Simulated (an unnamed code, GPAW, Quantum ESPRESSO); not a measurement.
# Monolayer T-CoS2: surface electronic structure, part 4 of 8

How far below the vacuum do the levels of monolayer T-CoS2 lie, and where along the normal do they sit?

unnamed code, Quantum ESPRESSO 7.5 and GPAW 26.7.0; DFT, LDA, plane-wave PAW, default files, scalar-relativistic (the session's first sound run).

So far, work function, upper face (eV): step 3 (relaxing the atoms) 5.98; step 4 (bands by layer) 5.98.

**5. Quantum ESPRESSO: self-consistent run**

This step: DFT, LDA, plane waves, ultrasoft GBRV pseudopotentials, scalar-relativistic (Quantum ESPRESSO 7.5).

The main run's cell is run in Quantum ESPRESSO, with other potentials, to see which digits hang on the program.

scf.in reads:

```
&control
  calculation = 'scf'
  prefix = 'pes'
  outdir = './tmp'
  pseudo_dir = './pp'
  tprnfor = .true.
/
&system
  ibrav = 0
  nat = 3
  ntyp = 2
  ecutwfc = 40.0
  ecutrho = 200.0
  occupations = 'smearing'
  nbnd = 23
  smearing = 'fd'
  degauss = 0.00367
  nspin = 2
  starting_magnetization(2) = 0.118
/
&electrons
  conv_thr = 1.8e-08
  mixing_beta = 0.3
  electron_maxstep = 120
  mixing_mode = 'local-TF'
/
ATOMIC_SPECIES
S 32.0600 s_lda_v1.4.uspp.F.UPF
Co 58.9332 co_lda_v1.2.uspp.F.UPF
CELL_PARAMETERS angstrom
 3.093069224 0.000000000 -0.000000000
 -1.546534612 2.678676524 -0.000000000
 -0.000000000 -0.000000000 17.538735109
ATOMIC_POSITIONS crystal
S -0.000000000 -0.000000000 0.572113144
Co 0.666666667 0.333333333 0.500000000
S 0.333333333 0.666666667 0.427886856
K_POINTS automatic
18 18 1 0 0 0
```

Command:

```
$ OMP_NUM_THREADS=1 mpirun -n 4 pw.x -nk 4 -in scf.in > scf.out
```

The log of the run:

```text
Program PWSCF v.7.5 starts

     This program is part of the open-source Quantum ESPRESSO suite
     for quantum simulation of materials; please cite
         "P. Giannozzi et al., J. Phys.:Condens. Matter 21 395502 (2009);
         "P. Giannozzi et al., J. Phys.:Condens. Matter 29 465901 (2017);
         "P. Giannozzi et al., J. Chem. Phys. 152 154105 (2020);
          URL
     in publications or presentations arising from this work. More details at

     Parallel version (MPI & OpenMP), running on       4 processor cores
     Number of MPI processes:                 4
     Threads/MPI process:                     1

     MPI processes distributed on     1 nodes
     500051 MiB available memory on the printing compute node when the environment starts

     Current dimensions of program PWSCF are:
     Max number of different atomic species (ntypx) = 10
     Max number of k-points (npk) =  40000
     Max angular momentum in pseudopotentials (lmaxx) =  4
     Message from routine setup:
     using ibrav=0 with symmetry is DISCOURAGED, use correct ibrav instead

     K-points division:     npool     =       4
     Subspace diagonalization in iterative solution of the eigenvalue problem:
     a serial algorithm will be used

     G-vector sticks info
     --------------------
     sticks:   dense  smooth     PW     G-vecs:    dense   smooth      PW
     Sum         475     379    121                46775    33571    5835

     Using Slab Decomposition

     bravais-lattice index     =            0
     lattice parameter (alat)  =       5.8451  a.u.
     unit-cell volume          =     980.6291 (a.u.)^3
     number of atoms/cell      =            3
     number of atomic types    =            2
     number of electrons       =        29.00
     number of Kohn-Sham states=           23
     kinetic-energy cutoff     =      40.0000  Ry
     charge density cutoff     =     200.0000  Ry
     scf convergence threshold =      1.8E-08
     mixing beta               =       0.3000
     number of iterations used =            8  local-TF  mixing
     Exchange-correlation= SLA  PZ   NOGX NOGC
                           (   1   1   0   0   0   0   0)

     celldm(1)=   5.845054  celldm(2)=   0.000000  celldm(3)=   0.000000
     celldm(4)=   0.000000  celldm(5)=   0.000000  celldm(6)=   0.000000

     crystal axes: (cart. coord. in units of alat)
               a(1) = (   1.000000   0.000000  -0.000000 )
               a(2) = (  -0.500000   0.866025  -0.000000 )
               a(3) = (  -0.000000  -0.000000   5.670334 )

     reciprocal axes: (cart. coord. in units 2 pi/alat)
               b(1) = (  1.000000  0.577350  0.000000 )
               b(2) = (  0.000000  1.154701  0.000000 )
               b(3) = (  0.000000  0.000000  0.176356 )

     PseudoPot. # 1 for S  read from file:
     ./pp/s_lda_v1.4.uspp.F.UPF
     Pseudo is Ultrasoft + core correction, Zval =  6.0
     Generated by new atomic code, or converted to UPF format
     Using radial grid of  907 points,  6 beta functions with:
                l(1) =   0
                l(2) =   0
                l(3) =   1
                l(4) =   1
                l(5) =   2
                l(6) =   2
     Q(r) pseudized with  8 coefficients,  rinner =    1.300   1.300   1.300
                                                       1.300   1.300

     PseudoPot. # 2 for Co read from file:
     ./pp/co_lda_v1.2.uspp.F.UPF
     Pseudo is Ultrasoft + core correction, Zval = 17.0
     Generated by new atomic code, or converted to UPF format
     Using radial grid of  863 points,  6 beta functions with:
                l(1) =   0
                l(2) =   0
                l(3) =   1
                l(4) =   1
                l(5) =   2
                l(6) =   2
     Q(r) pseudized with  8 coefficients,  rinner =    1.200   1.200   1.200
                                                       1.200   1.200

     atomic species   valence    mass     pseudopotential
     S                 6.00    32.06000     S ( 1.00)
     Co               17.00    58.93320     Co( 1.00)

     Starting magnetic structure
     atomic species   magnetization
     S               0.000
     Co              0.118

     12 Sym. Ops., with inversion, found ( 6 have fractional translation)

   Cartesian axes

     site n.     atom                  positions (alat units)
         1        S      tau(   1) = (   0.0000000  -0.0000000   3.2440725  )
         2        Co     tau(   2) = (   0.5000000   0.2886751   2.8351669  )
         3        S      tau(   3) = (  -0.0000000   0.5773503   2.4262613  )

     number of k points=    37  Fermi-Dirac smearing, width (Ry)=  0.0037
                       cart. coord. in units 2pi/alat
        k(    1) = (   0.0000000   0.0000000   0.0000000), wk =   0.0030864
        k(    2) = (   0.0000000   0.0641500   0.0000000), wk =   0.0185185
        k(    3) = (   0.0000000   0.1283001   0.0000000), wk =   0.0185185
        k(    4) = (   0.0000000   0.1924501   0.0000000), wk =   0.0185185
        k(    5) = (   0.0000000   0.2566001   0.0000000), wk =   0.0185185
        k(    6) = (   0.0000000   0.3207501   0.0000000), wk =   0.0185185
        k(    7) = (   0.0000000   0.3849002   0.0000000), wk =   0.0185185
        k(    8) = (   0.0000000   0.4490502   0.0000000), wk =   0.0185185
        k(    9) = (   0.0000000   0.5132002   0.0000000), wk =   0.0185185
        k(   10) = (   0.0000000  -0.5773503   0.0000000), wk =   0.0092593
        k(   11) = (   0.0555556   0.0962250   0.0000000), wk =   0.0185185
        k(   12) = (   0.0555556   0.1603751   0.0000000), wk =   0.0370370
        k(   13) = (   0.0555556   0.2245251   0.0000000), wk =   0.0370370
        k(   14) = (   0.0555556   0.2886751   0.0000000), wk =   0.0370370
        k(   15) = (   0.0555556   0.3528252   0.0000000), wk =   0.0370370
        k(   16) = (   0.0555556   0.4169752   0.0000000), wk =   0.0370370
[...]
k(   30) = (   0.1666667   0.5452753   0.0000000), wk =   0.0370370
        k(   31) = (   0.2222222   0.3849002   0.0000000), wk =   0.0185185
        k(   32) = (   0.2222222   0.4490502   0.0000000), wk =   0.0370370
        k(   33) = (   0.2222222   0.5132002   0.0000000), wk =   0.0370370
        k(   34) = (   0.2222222   0.5773503   0.0000000), wk =   0.0185185
        k(   35) = (   0.2777778   0.4811252   0.0000000), wk =   0.0185185
        k(   36) = (   0.2777778   0.5452753   0.0000000), wk =   0.0370370
        k(   37) = (   0.3333333   0.5773503   0.0000000), wk =   0.0061728

[...]
ethr =  3.09E-10,  avg # of iterations =  4.0

     negative rho (up, down):  6.630E-05 6.643E-05

     total energy              =    -346.59442176 Ry
     estimated scf accuracy    <       0.00000002 Ry

     total magnetization       =    -0.00 Bohr mag/cell
     absolute magnetization    =     0.00 Bohr mag/cell

     iteration # 21     ecut=    40.00 Ry     beta= 0.30
     Davidson diagonalization with overlap
     ethr =  7.70E-11,  avg # of iterations =  3.1

     negative rho (up, down):  6.511E-05 6.509E-05

     Magnetic moment per site  (integrated on atomic sphere of radius R)
     atom   1 (R=0.292)  charge=  3.4579  magn=  0.0000
     atom   2 (R=0.292)  charge= 15.0469  magn=  0.0004
     atom   3 (R=0.292)  charge=  3.4579  magn=  0.0000

     End of self-consistent calculation

 ------ SPIN UP ------------

          k = 0.0000 0.0000 0.0000 (  4153 PWs)   bands (ev):

   -95.3190 -59.0924 -59.0202 -59.0202 -16.4628 -14.3916  -6.8966  -4.9851
    -4.9851  -2.8002  -2.8002  -2.5645  -1.9173  -0.3681  -0.3681   2.0002
     2.0002   4.0485   4.4098   5.0237   5.9010   6.7928   7.7167

          k = 0.0000 0.0642 0.0000 (  4157 PWs)   bands (ev):

   -95.3189 -59.0923 -59.0210 -59.0204 -16.4114 -14.3617  -6.8467  -5.0855
    -4.9706  -2.8759  -2.8425  -2.4650  -1.9636  -0.4973  -0.3731   1.7600
     1.9398   4.1146   4.4725   5.0903   6.0824   6.9218   7.7928

          k = 0.0000 0.1283 0.0000 (  4164 PWs)   bands (ev):

   -95.3187 -59.0920 -59.0234 -59.0210 -16.2590 -14.2743  -6.6993  -5.3404
    -4.9305  -3.1453  -2.9519  -2.2375  -2.0942  -0.7628  -0.4085   1.2113
     1.7955   4.3076   4.6517   5.2829   6.4135   7.1666   7.9885

          k = 0.0000 0.1925 0.0000 (  4150 PWs)   bands (ev):

   -95.3185 -59.0915 -59.0270 -59.0219 -16.0105 -14.1364  -6.4617  -5.6715
    -4.8761  -3.6920  -3.0854  -2.2752  -2.0041  -0.9806  -0.5165   0.6466
     1.6442   4.6165   4.9319   5.5881   6.7064   6.9925   8.2910

          k = 0.0000 0.2566 0.0000 (  4166 PWs)   bands (ev):

   -95.3181 -59.0909 -59.0314 -59.0230 -15.6752 -13.9612  -6.1581  -6.0219
    -4.8260  -4.4587  -3.1924  -2.4171  -1.9900  -1.1390  -0.7202   0.3557
     1.5410   5.0163   5.2806   5.9767   6.5183   7.0617   8.1928

          k = 0.0000 0.3208 0.0000 (  4184 PWs)   bands (ev):

   -95.3178 -59.0902 -59.0360 -59.0242 -15.2684 -13.7695  -6.4250  -5.7970
    -5.2420  -4.8011  -3.2291  -2.5658  -2.2688  -1.2525  -1.0024   0.4563
     1.4927   5.2738   5.7041   6.1362   6.6114   7.2912   7.5216

          k = 0.0000 0.3849 0.0000 (  4202 PWs)   bands (ev):

   -95.3175 -59.0896 -59.0404 -59.0253 -14.8146 -13.5928  -6.8906  -5.9774
    -5.3267  -4.8101  -3.1750  -2.8855  -2.4915  -1.3476  -1.3237   0.7568
     1.4790   5.0467   6.2465   6.3213   6.7956   7.2203   7.6654

          k = 0.0000 0.4491 0.0000 (  4208 PWs)   bands (ev):

   -95.3172 -59.0891 -59.0440 -59.0262 -14.3519 -13.4747  -7.4336  -6.3395
    -5.0197  -4.8405  -3.2220  -3.0428  -2.5778  -1.6442  -1.4665   1.0571
     1.4799   4.7925   6.1712   6.4248   7.0194   7.7326   8.2259

          k = 0.0000 0.5132 0.0000 (  4202 PWs)   bands (ev):

[...]
1.4837   4.7174   5.8546   6.4369   7.0625   8.1682   8.8728

          k = 0.0000-0.5774 0.0000 (  4204 PWs)   bands (ev):

[...]
1.4855   4.7345   5.7225   6.4892   6.8394   8.9505   9.5168

          k = 0.0556 0.0962 0.0000 (  4145 PWs)   bands (ev):

[...]
1.7894   4.2443   4.5931   5.2200   6.3339   7.1746   7.9177

          k = 0.0556 0.1604 0.0000 (  4148 PWs)   bands (ev):

[...]
1.5616   4.4963   4.8229   5.4699   6.6419   7.3635   8.0972

          k = 0.0556 0.2245 0.0000 (  4158 PWs)   bands (ev):

[...]
1.4070   4.8586   5.1399   5.8265   6.9232   7.0140   8.4720

          k = 0.0556 0.2887 0.0000 (  4174 PWs)   bands (ev):

[...]
1.3486   5.2679   5.5051   6.2292   6.6203   7.2274   8.0249

          k = 0.0556 0.3528 0.0000 (  4189 PWs)   bands (ev):

[...]
1.3511   5.3193   6.0230   6.3422   6.9339   7.3343   7.5329

          k = 0.0556 0.4170 0.0000 (  4202 PWs)   bands (ev):

[...]
1.3780   5.0465   6.3990   6.6655   6.8352   7.5517   7.9730

          k = 0.0556 0.4811 0.0000 (  4204 PWs)   bands (ev):

[...]
------ SPIN DOWN ----------

[...]
k = 0.0000-0.5774 0.0000 (  4204 PWs)   bands (ev):

[...]
k = 0.1667 0.5453 0.0000 (  4215 PWs)   bands (ev):

[...]
1.1198   5.5719   6.6538   7.7150   8.0034   8.2613   9.1117

          k = 0.2222 0.3849 0.0000 (  4200 PWs)   bands (ev):

[...]
1.2293   5.9312   6.3586   7.3840   8.1800   8.1984   8.7737

          k = 0.2222 0.4491 0.0000 (  4214 PWs)   bands (ev):

[...]
1.1835   5.9457   6.3702   7.9986   8.4595   8.8046   8.9779

          k = 0.2222 0.5132 0.0000 (  4206 PWs)   bands (ev):

[...]
1.0266   5.8389   6.6532   7.8249   8.8338   8.8671   9.3573

          k = 0.2222 0.5774 0.0000 (  4206 PWs)   bands (ev):

   -95.3162 -59.0877 -59.0427 -59.0332 -13.4734 -13.3470  -7.4170  -6.5629
    -5.7326  -4.8770  -4.1523  -3.7915  -2.1778  -1.6266  -1.4702   0.2275
     0.9178   5.7918   7.0022   7.3711   8.8560   9.1570   9.7258

          k = 0.2778 0.4811 0.0000 (  4198 PWs)   bands (ev):

   -95.3162 -59.0878 -59.0415 -59.0338 -13.6598 -13.2682  -6.9681  -6.7455
    -5.8676  -4.8254  -4.3062  -3.7266  -2.0916  -1.7034  -1.3492   0.0291
     0.9872   6.0098   6.4597   8.1164   8.8370   9.2595   9.5882

          k = 0.2778 0.5453 0.0000 (  4198 PWs)   bands (ev):

   -95.3161 -59.0877 -59.0409 -59.0357 -13.4343 -13.2814  -7.0736  -6.6371
    -6.2139  -4.8145  -4.1470  -3.9620  -2.1947  -1.5628  -1.4285   0.1878
     0.7387   5.8687   7.0016   7.6146   9.0854   9.5811   9.8072

          k = 0.3333 0.5774 0.0000 (  4218 PWs)   bands (ev):

   -95.3161 -59.0876 -59.0385 -59.0385 -13.3157 -13.3157  -6.7755  -6.6484
    -6.6484  -4.7689  -4.0977  -4.0977  -2.2281  -1.4748  -1.4748   0.4244
     0.4244   5.8384   7.4204   7.4204   8.6675  10.1006  10.1007

     the Fermi energy is    -1.0879 ev

!    total energy              =    -346.59442181 Ry
     estimated scf accuracy    <          7.0E-09 Ry
     smearing contrib. (-TS)   =      -0.00168337 Ry
     internal energy E=F+TS    =    -346.59273844 Ry

     The total energy is F=E-TS. E is the sum of the following terms:
     one-electron contribution =   -1521.82104917 Ry
     hartree contribution      =     762.54655596 Ry
     xc contribution           =     -49.15699862 Ry
     ewald contribution        =     461.83875338 Ry

     total magnetization       =     0.00 Bohr mag/cell
     absolute magnetization    =     0.00 Bohr mag/cell

     convergence has been achieved in  21 iterations

     negative rho (up, down):  6.511E-05 6.509E-05

     Forces acting on atoms (cartesian axes, Ry/au):

     atom    1 type  1   force =     0.00000000    0.00000000    0.00441847
     atom    2 type  2   force =     0.00000000    0.00000000    0.00000000
     atom    3 type  1   force =     0.00000000   -0.00000000   -0.00441847

     Total force =     0.006249     Total SCF correction =     0.000083

     XML data file, charge density, pseudopotentials, collected wavefunctions

     Called by init_run:

     Called by electrons:

     Called by c_bands:

     Called by *egterg:

     Called by h_psi:

     General routines

     Parallel routines

=------------------------------------------------------------------------------=
   JOB DONE.
=------------------------------------------------------------------------------=
```

This step gave:

```yaml
free_energy: -4715.6573 eV
fermi_energy: -1.088 eV
```

**6. Quantum ESPRESSO: planar potential**

pp.x writes the bare plus Hartree potential and average.x takes its planar mean, whose flat part in the vacuum is the vacuum level.

pp.in reads:

```
&inputpp
  prefix = 'pes'
  outdir = './tmp'
  filplot = 'v.dat'
  plot_num = 11
/
```

average.in reads:

```
1
v.dat
1.0
400
3
3.779
```

Command:

```
$ OMP_NUM_THREADS=1 pp.x -in pp.in > pp.out
$ OMP_NUM_THREADS=1 average.x < average.in > average.out
```

The log of the run:

```text
[banner, memory and clock lines left out]
Program POST-PROC v.7.5 starts

          URL

     ./tmp/pes.save/

     IMPORTANT: XC functional enforced from input :
     Exchange-correlation= PZ
                           (   1   1   0   0   0   0   0)
     Any further DFT definition will be discarded
     Please, verify this is what you really want

     G-vector sticks info

     Check: negative core charge=   -0.000009

     negative rho (up, down):  6.511E-05 6.509E-05

     Calling punch_plot, plot_num =  11
     Writing data to file  v.dat
     Message from routine chdens:
     namelist plot not found or invalid, exiting

Note: The following floating-point exceptions are signalling: IEEE_DENORMAL
```

Numbers from this step:

* work function, upper face: 6.015 eV
* work function, lower face: 6.015 eV

From the Fermi level. Table of planar mean, electrostatic potential by z:

z (Å), planar mean, electrostatic potential (eV) and a bar from the least value:
```
        0        6.0 ##############################
        1        6.0 ##############################
        2        6.0 ##############################
        3        6.0 ##############################
        4        6.0 ##############################
        5        6.0 ##############################
        6        5.5 #############################
        7       -4.8 ###############
        8       -8.8 #########
        9      -14.2 #
       10      -15.1 
       11        3.3 ##########################
       12        5.9 ##############################
       13        6.0 ##############################
       14        6.0 ##############################
       15        6.0 ##############################
       16        6.0 ##############################
       17        6.0 ##############################
```

[end of part 4 of 8]

[Logs are printed without paths, hosts, clocks, repeated set-up lines and the standing remarks that a program may print on its own settings, such as how far it seeks lower states.]

[Hosts, paths, dates, database ids (printed as entryN), source tags and the programs' standing remarks are cut or masked in the printed files.]

[Maps of the electrostatic potential energy from the unnamed code leave out the sawtooth potential of an applied field or a dipole correction, so their vacuum need not be flat; work functions include it.]
